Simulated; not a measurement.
# Ga2S3 (Cc): G0W0 levels on several kinds of atomic data

How far do the atomic datasets move the G0W0 levels of Ga2S3 (Cc)?

Calculated with an electronic-structure code; G0W0 on LDA, plane waves, several kinds of atomic data.

### Step 1. Starting point

It takes space group Cc (No. 9, monoclinic). The conventional cell has a = 11.107 Å, b = 6.395 Å, c = 7.021 Å, α = 90.00°, β = 121.17°, γ = 90.00°. Nearest to Ga lie 4 S at 2.19 to 2.33 Å. Ga has 4 S at 2.20 to 2.32 Å nearest. S has 2 Ga at 2.19 to 2.20 Å nearest. S has 3 Ga at 2.31 to 2.32 Å nearest. Nearest to S lie 3 Ga at 2.31 to 2.33 Å. Farther neighbours and most contacts between anions are not listed.

The cell and positions come from the Crystallography Open Database and are kept as given unless a step says otherwise.

### Step 2. PAW set soft_1 data

G0W0 replaces the xc potential by the self-energy, built once from these orbitals. Only a window of levels is corrected, while the sums run over the empty bands that the input names. This step takes PAW set soft_1 files.

This step: G0W0 on LDA, plane waves, PAW; PAW set soft_1.

Contents of input.yaml:

```yaml
crystal:
  lattice:
    - [5.5535, -3.1975, 0.0]
    - [5.5535, 3.1975, 0.0]
    - [-3.6339226554, 0.0, 6.0074160114]
  atoms:
    - { symbol: Ga, position: [0.63979, 0.44447, 0.12512] }
    - { symbol: Ga, position: [0.44447, 0.63979, 0.62512] }
    - { symbol: Ga, position: [0.2682, 0.13232, 0.11559] }
    - { symbol: Ga, position: [0.13232, 0.2682, 0.61559] }
    - { symbol: S, position: [0.9089, 0.0811, 0.9838] }
    - { symbol: S, position: [0.0811, 0.9089, 0.4838] }
    - { symbol: S, position: [0.4303, 0.2453, 0.4999] }
    - { symbol: S, position: [0.2453, 0.4303, 0.9999] }
    - { symbol: S, position: [0.5901, 0.7581, 0.0084] }
    - { symbol: S, position: [0.7581, 0.5901, 0.5084] }
kpoints:
  mp_grid: { grid: [2, 2, 2] }
hamiltonian:
  xc: lda
  pseudopotentials: { kind: paw, paw: { folder: soft_1 }, xc_functional: pbe }
scf:
  occupations: { method: fixed }
gw:
  n_empty_bands: 890
  ecut_chi: 150.0
  qp_bands: [v6, c3]
  qp_kpoints: [[0, 0, 0]]
  screening: { model: contour_deformation }
```

Started as:

```sh
dft run input.yaml --threads 3 --pin off --max-ram 92160MiB --backend cuda --events-out ev --progress --plain --runs-dir out --devices 1 --max-vram 13GiB
```

Numbers of over 12 decimals in the logs are rounded to 6 here.

Output:

```text
GPUs: using 1 of 1 available (devices: 1).
Engine: dft, x86_64-unknown-linux-gnu
Pseudopotentials: kind: paw
Pseudopotential: Ga, paw, valence charge 13, recommended cutoff 420 eV (normal), soft_1/Ga.paw
Pseudopotential: S, paw, valence charge 6, recommended cutoff 420 eV (normal), soft_1/S.paw
Functional definition: SPW92
  exchange = slater_x
  correlation = pw_c
device memory: the entry about to start is reckoned to put 3.9 GiB on a device that reports 37.4 GiB free (of which the cap on the GPU budget leaves the run 13.0 GiB)
GPU FFT provider: cuFFT
GPU libraries: cuBLAS 13.8.2, cuFFT 12.4.0, cuSOLVER 12.3.4
Crystal: 10 atoms, lattice volume = 213.351 Å³
Basis set: ecut = 420 eV, 4167 PW (Γ)
Bands: 54, of which v1, the nominal top of the filled ones, is band 44 counted from 1 (43 counted from 0)
Symmetry: 2 space group operations
Space group: Cc (ITA 9), of the structure as read, at distance tolerance 6.0e-5 Å
k-points: 6 of 8
Non-local potential: Ga, projectors of the file, l = 0: 2, l = 1: 2, l = 2: 3, l = 3: 1
Non-local potential: S, projectors of the file, l = 0: 2, l = 1: 2, l = 2: 1
PAW form: soft (Blöchl's): semilocal exchange-correlation on the pseudo side does not see the compensation charge
PAW frozen core: Ga, regenerated for the run's functional, and the local potential with it (the file was generated under x = pbe(κ = 0.804, μ = 0.219515), c = pbe(β = 0.066725))
PAW frozen core: S, regenerated for the run's functional, and the local potential with it (the file was generated under x = pbe(κ = 0.804, μ = 0.219515), c = pbe(β = 0.066725))
PAW one-centre angular grid: Ga, 590 points (default); XC on 64 Gauss nodes
PAW one-centre angular grid: S, 110 points (default); XC on 64 Gauss nodes
Initial density: superposition of atomic densities (chi_scale 0.1, normalization cell, long waves kept (reshape's long-wave potential 0.05 eV rms))
Initial wavefunctions: pseudopotential atomic-orbital guess
GPU buffer pool allocated for 97200 grid points (all kernels)
GPU transforms: local potential and band sums: pruned to the plane-wave sphere, on 45×45×48
Functional: x = slater, c = lda
SCF iter   1: F=—  HF=-20052.931854 eV  |F-HF|=—  |Δ(HF+E_count)|=         —  Δρ=4.90e-2  dr2=3.53e0  ethr=3.10e-3  ⟨swp⟩=5.0  Hψ=1117  notcnv=0  defer=44
preconditioner: auto → Resta (q_TF=auto, 2.354 Å⁻¹)  ε∞=3.8  [insulator: Δε(μ)=1.988 eV  Ē_g=14.336 eV  n_scr=52 (ndim 8)  ℏωp=23.8 eV  f_vac=0.000  ε∞_Penn≈3.8]
SCF iter   2: F=—  HF=-20052.032120 eV  |F-HF|=—  |Δ(HF+E_count)|=   9.00e-1  Δρ=2.28e-2  dr2=8.39e-1  ethr=3.10e-3  ⟨swp⟩=3.5  Hψ=658  notcnv=0  defer=47
SCF iter   3: F=—  HF=-20051.737635 eV  |F-HF|=—  |Δ(HF+E_count)|=   2.94e-1  Δρ=6.05e-3  dr2=6.39e-2  ethr=9.54e-4  ⟨swp⟩=3.0  Hψ=560  notcnv=0  defer=48
SCF iter   4: F=—  HF=-20051.691296 eV  |F-HF|=—  |Δ(HF+E_count)|=   4.63e-2  Δρ=2.04e-3  dr2=9.37e-3  ethr=7.26e-5  ⟨swp⟩=2.7  Hψ=576  notcnv=0  defer=48
SCF iter   5: F=—  HF=-20051.692232 eV  |F-HF|=—  |Δ(HF+E_count)|=   9.36e-4  Δρ=7.33e-4  dr2=1.41e-3  ethr=1.07e-5  ⟨swp⟩=2.0  Hψ=568  notcnv=0  defer=48
SCF iter   6: F=—  HF=-20051.692259 eV  |F-HF|=—  |Δ(HF+E_count)|=   2.71e-5  Δρ=1.78e-4  dr2=9.27e-5  ethr=1.60e-6  ⟨swp⟩=2.0  Hψ=414  notcnv=0  defer=48
SCF iter   7: F=—  HF=-20051.692285 eV  |F-HF|=—  |Δ(HF+E_count)|=   2.57e-5  Δρ=6.06e-5  dr2=1.03e-5  ethr=1.05e-7  ⟨swp⟩=2.0  Hψ=444  notcnv=0  defer=47
SCF iter   8: F=—  HF=-20051.692285 eV  |F-HF|=—  |Δ(HF+E_count)|=   1.62e-7  Δρ=1.88e-5  dr2=1.09e-6  ethr=1.17e-8  ⟨swp⟩=2.0  Hψ=432  notcnv=0  defer=47
SCF iter   9: F=-20051.692285 eV  HF=-20051.692285 eV  |F-HF|=8.84e-8  |Δ(HF+E_count)|=   2.99e-7  Δρ=6.13e-6  dr2=9.69e-8  ethr=1.14e-10  ⟨swp⟩=11.3  Hψ=1808  notcnv=0
SCF 1 converged in 9 iterations: F = -20051.692285 eV  dr2 = 9.69e-8
[...]
device memory: the entry about to start is reckoned to put 4.9 GiB on a device that reports 37.4 GiB free (of which the cap on the GPU budget leaves the run 13.0 GiB)
NSCF: frozen V_eff on 6 k-points
[...]
device memory: the entry about to start is reckoned to put 7.6 GiB on a device that reports 37.4 GiB free (of which the cap on the GPU budget leaves the run 13.0 GiB)
NSCF: frozen V_eff on 6 k-points
G₀W₀ screening: q 1/6
[... further progress lines ...]
device memory: the entry about to start is reckoned to put 1.1 GiB on a device that reports 34.7 GiB free (of which the cap on the GPU budget leaves the run 13.0 GiB)
NSCF: frozen V_eff on 1 k-points
device memory: the entry about to start is reckoned to put 1.2 GiB on a device that reports 36.9 GiB free (of which the cap on the GPU budget leaves the run 13.0 GiB)
NSCF: frozen V_eff on 1 k-points
device memory: the entry about to start is reckoned to put 1.1 GiB on a device that reports 36.9 GiB free (of which the cap on the GPU budget leaves the run 13.0 GiB)
NSCF: frozen V_eff on 1 k-points
SCF converged after 9 iterations
Free energy (F): -20051.692285 eV
Harris-Foulkes:  -20051.692285 eV  (|F-HF|=8.84e-8)
Internal energy: -20051.692285 eV  (E = F + TS)
E sigma→0 (E₀):  -20051.692285 eV
Fermi energy:    5.515357 eV
--- Per-component energies (eV) ---
  E_band       = -377.625015
  E_kinetic    = 1083.200391
  E_local      = -8026.295602  (includes V_loc(G=0)·N_el)
  E_nonlocal   = -145.664829
  E_hartree    = 4574.282217
  E_xc         = -778.747314
  E_vxc        = -720.102916  (∫ρ·V_xc dr)
  E_paw        = -11132.407715  (= ΣΔE_a)
  E_vpaw       = -1717.320708  (= ΣTr[D̂ρ^β])
  E_aug_tail   = -0.000851  (compensation charges beyond the density's cutoff)
  E_ewald      = -5633.891695
  E_core_change = 7.833111  (= ΣΔE_core)
  E_smearing   = -0.000000  (= −TS)
  E_closure    = 0.000000  (closes the sum)
  Σ components = -20051.692285   (vs F -20051.692285, Δ=0.00e0)
--- Band table (eV; the first three rows and the last of 6) ---
  k-point 0: bands = [... 40 lower, 4.4679, 4.8519, 4.9935, 5.5154, 7.1772, 7.7091, 8.5125, 8.7741, ... 6 higher]
  k-point 1: bands = [... 40 lower, 4.3926, 4.3926, 4.9073, 4.9073, 8.3016, 8.3016, 9.0388, 9.0388, ... 6 higher]
  k-point 2: bands = [... 40 lower, 4.0195, 4.1434, 4.3099, 5.3795, 7.8491, 7.9572, 8.5135, 8.7714, ... 6 higher]
  k-point 5: bands = [... 40 lower, 4.0156, 4.0156, 4.9237, 4.9237, 7.9013, 7.9013, 8.7172, 8.7172, ... 6 higher]
--- G₀W₀: contour deformation, 7 samples at zero and on the imaginary axis and 1 off it, 8 q-points, 890 empty bands' worth ---
  eigenvalues of the whole cell's RPA ε∞ on this k-mesh (on a slab, of 1 + 4πα/V) = 7.0207, 7.1739, 7.9202; static W/v taken at q = 0 is 0.135983
    ik  band        ε_KS         Σx   Σc(E_QP)       V_xc       Z   E_QP_lin       E_QP  E_QP is
     0    39      3.8834   -18.5347     2.2844   -15.5707  0.7349     3.1912     3.2037  root
     0    40      4.1714   -18.8514     2.3220   -15.8293  0.7389     3.4588     3.4713  root
     0    41      4.4679   -18.7617     2.3163   -15.7449  0.7371     3.7543     3.7674  root
     0    42      4.8519   -19.2632     2.0422   -16.5581  0.7438     4.1791     4.1891  root
     0    43      4.9935   -19.0689     2.1651   -16.2225  0.7403     4.3010     4.3123  root
     0    44      5.5154   -18.6956     2.2085   -15.7940  0.7367     4.8101     4.8222  root
     0    45      7.1772   -10.1506    -4.2771   -15.0555  0.7722     7.8127     7.8049  root
     0    46      7.7091    -9.5168    -4.2612   -14.4301  0.7720     8.3698     8.3611  root
     0    47      8.5125    -9.4530    -4.4474   -14.5485  0.7676     9.1700     9.1606  root
```

Elapsed: 27 s, on 1 × NVIDIA H100 80GB HBM3 (shared by 6 runs) with 3 threads of AMD EPYC 7R13 (Zen 3), shared host; peak memory 1.8 GiB.

In the SCF lines HF is the Harris–Foulkes energy and dr2 the Hartree energy of the density residual, in eV; the loop may stop once dr2 is under the threshold and the program's other checks hold. Hψ counts applications of the Hamiltonian.

This step gave:

```yaml
bands_summed: 934
rpa_eps_infinity_on_this_mesh_eigenvalues: 7.021, 7.174, 7.920
plane_waves_in_the_screening_matrix: 895
q_points_in_the_mesh: 8
least_direct_g0w0_gap_on_the_computed_points: 2.983 eV
```

### Step 3. Hard PAW data

This step: G0W0 on LDA, plane waves, PAW.

input.yaml, as its differences from that of step 2:

```diff
@@ -20,3 +20,3 @@
   xc: lda
-  pseudopotentials: { kind: paw, paw: { folder: soft_1 }, xc_functional: pbe }
+  pseudopotentials: { kind: paw, source: dft }
 scf:
```

Output:

```text
GPUs: using 1 of 1 available (devices: 1).
[...]
GPU FFT provider: cuFFT
GPU libraries: cuBLAS 13.8.2, cuFFT 12.4.0, cuSOLVER 12.3.4
Crystal: 10 atoms, lattice volume = 213.351 Å³
Basis set: ecut = 1020 eV, 15785 PW (Γ)
Bands: 72, of which v1, the nominal top of the filled ones, is band 60 counted from 1 (59 counted from 0)
[... 1 set-up line left out ...]
[...]
k-points: 6 of 8
[...]
GPU buffer pool allocated for 506250 grid points (all kernels)
[...]
SCF iter   1: F=—  HF=-38576.776605 eV  |F-HF|=—  |Δ(HF+E_count)|=         —  Δρ=4.96e-2  dr2=4.02e0  ethr=3.10e-3  ⟨swp⟩=6.0  Hψ=1421  notcnv=0  defer=60
[...]
SCF iter   9: F=-38575.431049 eV  HF=-38575.431049 eV  |F-HF|=1.27e-8  |Δ(HF+E_count)|=   6.03e-8  Δρ=2.86e-6  dr2=2.15e-8  ethr=8.33e-11  ⟨swp⟩=17.0  Hψ=2658  notcnv=0
SCF 1 converged in 9 iterations: F = -38575.431049 eV  dr2 = 2.15e-8
[...]
NSCF: frozen V_eff on 6 k-points
[...]
G₀W₀ screening: q 1/6
[... further progress lines ...]
[...]
SCF converged after 9 iterations
Free energy (F): -38575.431049 eV
[...]
Internal energy: -38575.431049 eV  (E = F + TS)
E sigma→0 (E₀):  -38575.431049 eV
Fermi energy:    6.144628 eV
[...]
--- Band table (eV; the first three rows and the last of 6) ---
  k-point 0: bands = [... 56 lower, 5.0972, 5.4809, 5.6229, 6.1446, 7.8056, 8.3358, 9.1402, 9.4016, ... 8 higher]
  k-point 1: bands = [... 56 lower, 5.0220, 5.0220, 5.5366, 5.5366, 8.9288, 8.9288, 9.6675, 9.6675, ... 8 higher]
  k-point 2: bands = [... 56 lower, 4.6487, 4.7727, 4.9392, 6.0089, 8.4767, 8.5849, 9.1406, 9.3983, ... 8 higher]
  k-point 5: bands = [... 56 lower, 4.6443, 4.6443, 5.5531, 5.5531, 8.5289, 8.5289, 9.3441, 9.3441, ... 8 higher]
[...]
0    55      4.5115   -18.5412     2.2981   -15.5794  0.7351     3.8360     3.8477  root
     0    56      4.8009   -18.8555     2.3371   -15.8356  0.7391     4.1065     4.1182  root
     0    57      5.0972   -18.7665     2.3309   -15.7524  0.7373     4.4017     4.4141  root
     0    58      5.4809   -19.2700     2.0601   -16.5675  0.7441     4.8293     4.8386  root
     0    59      5.6229   -19.0735     2.1817   -16.2294  0.7405     4.9500     4.9606  root
     0    60      6.1446   -18.6995     2.2229   -15.8000  0.7370     5.4566     5.4681  root
     0    61      7.8056   -10.1893    -4.2703   -15.0940  0.7724     8.4479     8.4400  root
     0    62      8.3358    -9.5416    -4.2595   -14.4588  0.7721     9.0024     8.9936  root
     0    63      9.1402    -9.4743    -4.4456   -14.5745  0.7677     9.8043     9.7948  root
```

The job ended after 30 s (1 × NVIDIA H100 80GB HBM3 (shared by 6 runs) with 3 threads; peak memory 3.4 GiB).

This step gave:

| Property | Result |
| --- | --- |
| bands summed | 950 |
| RPA ε∞ on this mesh (eigenvalues) | 7.028, 7.183, 7.929 |
| plane waves in the screening matrix | 895 |
| q-points in the mesh | 8 |
| least direct G0W0 gap on the computed points | 2.972 eV |

### Step 4. Norm-conserving data

This step: G0W0 on LDA, plane waves, norm-conserving pseudopotentials.

input.yaml, as its differences from that of step 3:

```diff
@@ -20,3 +20,3 @@
   xc: lda
-  pseudopotentials: { kind: paw, source: dft }
+  pseudopotentials: { kind: nc }
 scf:
```

Output:

```text
GPUs: using 1 of 1 available (devices: 1).
[...]
GPU FFT provider: cuFFT
GPU libraries: cuBLAS 13.8.2, cuFFT 12.4.0, cuSOLVER 12.3.4
Crystal: 10 atoms, lattice volume = 213.351 Å³
Basis set: ecut = 1088.45545 eV, 17369 PW (Γ)
Bands: 54, of which v1, the nominal top of the filled ones, is band 44 counted from 1 (43 counted from 0)
[... 1 set-up line left out ...]
[...]
k-points: 6 of 8
[...]
0    42      5.2711   -19.2986     2.0554   -16.5969  0.7441     4.6154     4.6248  root
     0    43      5.4160   -19.0956     2.1790   -16.2515  0.7405     4.7403     4.7510  root
     0    44      5.9378   -18.7263     2.2198   -15.8300  0.7370     5.2499     5.2615  root
     0    45      7.6049   -10.2279    -4.2660   -15.1444  0.7725     8.2638     8.2554  root
     0    46      8.1320    -9.5703    -4.2561   -14.4997  0.7722     8.8145     8.8052  root
     0    47      8.9383    -9.5012    -4.4460   -14.6115  0.7678     9.6124     9.6025  root
[key lines of the parts left out:]
SCF converged after 8 iterations
Free energy (F): -10123.949391 eV
Fermi energy:    5.937836 eV
```

Elapsed: 32 s, on 1 × NVIDIA H100 80GB HBM3 (shared by 6 runs) with 3 threads; peak memory 3.4 GiB.

Numbers from this step:

- bands summed: 934
- RPA ε∞ on this mesh (eigenvalues): 6.999, 7.156, 7.894
- plane waves in the screening matrix: 895
- least direct G0W0 gap on the computed points: 2.994 eV

### Step 5. All-electron data

This step: G0W0 on LDA, plane waves, all-electron datasets made for the crystal.

input.yaml, as its differences from that of step 4:

```diff
@@ -20,3 +20,3 @@
   xc: lda
-  pseudopotentials: { kind: nc }
+  pseudopotentials: { kind: all_electron }
 scf:
```

Output:

```text
GPUs: using 1 of 1 available (devices: 1).
[...]
GPU FFT provider: cuFFT
GPU libraries: cuBLAS 13.8.2, cuFFT 12.4.0, cuSOLVER 12.3.4
Crystal: 10 atoms, lattice volume = 213.351 Å³
Basis set: ecut = 2805 eV, 71999 PW (Γ)
Bands: 132, of which v1, the nominal top of the filled ones, is band 110 counted from 1 (109 counted from 0)
[... 1 set-up line left out ...]
[...]
k-points: 6 of 8
[...]
0   108      6.9859   -19.3012     2.0329   -16.6029  0.7450     6.3106     6.3207  root
     0   109      7.1283   -19.1040     2.1553   -16.2641  0.7415     6.4323     6.4438  root
     0   110      7.6495   -18.7293     2.1972   -15.8332  0.7379     6.9383     6.9507  root
     0   111      9.3156   -10.2034    -4.2989   -15.1150  0.7733     9.9357     9.9283  root
     0   112      9.8433    -9.5545    -4.2787   -14.4759  0.7728    10.4945    10.4860  root
     0   113     10.6472    -9.4866    -4.4626   -14.5910  0.7684    11.2982    11.2890  root
[key lines of the parts left out:]
SCF converged after 10 iterations
Free energy (F): -276283.581540 eV
Fermi energy:    7.649535 eV
```

Elapsed: 2.3 min, on 1 × NVIDIA H100 80GB HBM3 (shared by 6 runs) with 3 threads; peak memory 9.8 GiB; 2.9 min of CPU time.

Numbers from this step:

- bands summed: 1000
- RPA ε∞ on this mesh (eigenvalues): 7.020, 7.175, 7.915
- plane waves in the screening matrix: 895
- least direct G0W0 gap on the computed points: 2.978 eV

### Step 6. The levels at Γ

LDA levels at Γ, in eV from the top filled level at Γ, which need not be the valence top:

| band | PAW set soft_1 | hard PAW | norm-conserving | all-electron |
| --- | --- | --- | --- | --- |
| v6 | -1.632 | -1.633 | -1.640 | -1.634 |
| v5 | -1.344 | -1.344 | -1.344 | -1.344 |
| v4 | -1.047 | -1.047 | -1.048 | -1.047 |
| v3 | -0.663 | -0.664 | -0.667 | -0.664 |
| v2 | -0.522 | -0.522 | -0.522 | -0.521 |
| v1 | 0.000 | 0.000 | 0.000 | 0.000 |
| c1 | 1.662 | 1.661 | 1.667 | 1.666 |
| c2 | 2.194 | 2.191 | 2.194 | 2.194 |
| c3 | 2.997 | 2.996 | 3.000 | 2.998 |

G0W0 levels at Γ, in eV from the top filled level at Γ, which need not be the valence top:

| band | PAW set soft_1 | hard PAW | norm-conserving | all-electron |
| --- | --- | --- | --- | --- |
| v6 | -1.618 | -1.620 | -1.630 | -1.619 |
| v5 | -1.351 | -1.350 | -1.353 | -1.349 |
| v4 | -1.055 | -1.054 | -1.057 | -1.053 |
| v3 | -0.633 | -0.630 | -0.637 | -0.630 |
| v2 | -0.510 | -0.507 | -0.510 | -0.507 |
| v1 | 0.000 | 0.000 | 0.000 | 0.000 |
| c1 | 2.983 | 2.972 | 2.994 | 2.978 |
| c2 | 3.539 | 3.526 | 3.544 | 3.535 |
| c3 | 4.338 | 4.327 | 4.341 | 4.338 |

Times are wall times on 1 × NVIDIA H100 80GB HBM3 (shared by 6 runs) with 3 threads of AMD EPYC 7R13 (Zen 3), shared host, good to a factor of about two.

| data | cutoff (eV) | plane waves | electrons | time | host memory (GiB) |
| --- | --- | --- | --- | --- | --- |
| PAW set soft_1 | 420 | 4167 | 88.0 | 27 s | 1.8 |
| hard PAW | 1020 | 15785 | 120.0 | 30 s | 3.4 |
| norm-conserving | 1088 | 17369 | 88.0 | 32 s | 3.4 |
| all-electron | 2805 | 71999 | 220.0 | 2.3 min | 9.8 |

### Step 7. What came out

```json
{
  "PAW set soft_1": "direct gap at Γ 2.98 eV (start 1.66 eV)",
  "hard PAW": "direct gap at Γ 2.97 eV (start 1.66 eV)",
  "norm-conserving": "direct gap at Γ 2.99 eV (start 1.67 eV)",
  "all-electron": "direct gap at Γ 2.98 eV (start 1.67 eV)",
  "settings": "2×2×2 mesh, 890 empty bands, screening to 150 eV"
}
```

Against the all-electron run, the direct G0W0 gap at Γ differs by +0.01 eV (PAW set soft_1), −0.01 eV (hard PAW) and +0.02 eV (norm-conserving), and the starting gap by −0.004, −0.01 and +0.001 eV. The largest difference in any level is +0.02 eV, for c1 on norm-conserving data. All runs share mesh, empty bands and screening cutoff, which are modest; harder data converge more slowly in bands, so part of the differences is basis error. The many-body steps are scalar-relativistic: spin-orbit coupling is not in them.

[Paths, hosts, dates, memory and timing lines, banners, echoed tables and standing remarks are left out of the program output.]

[Logs are printed without paths, hosts, clocks, repeated set-up lines and the standing remarks that a program may print on its own settings, such as how far it seeks lower states.]

[Runs of the session that timed out or met a known fault of the program may be left out.]

[Cells called generated may have been cut or substituted from an entry of the Crystallography Open Database or the Materials Project.]

[Hosts, paths, dates, database ids (printed as entryN), source tags and the programs' standing remarks are cut or masked in the printed files.]
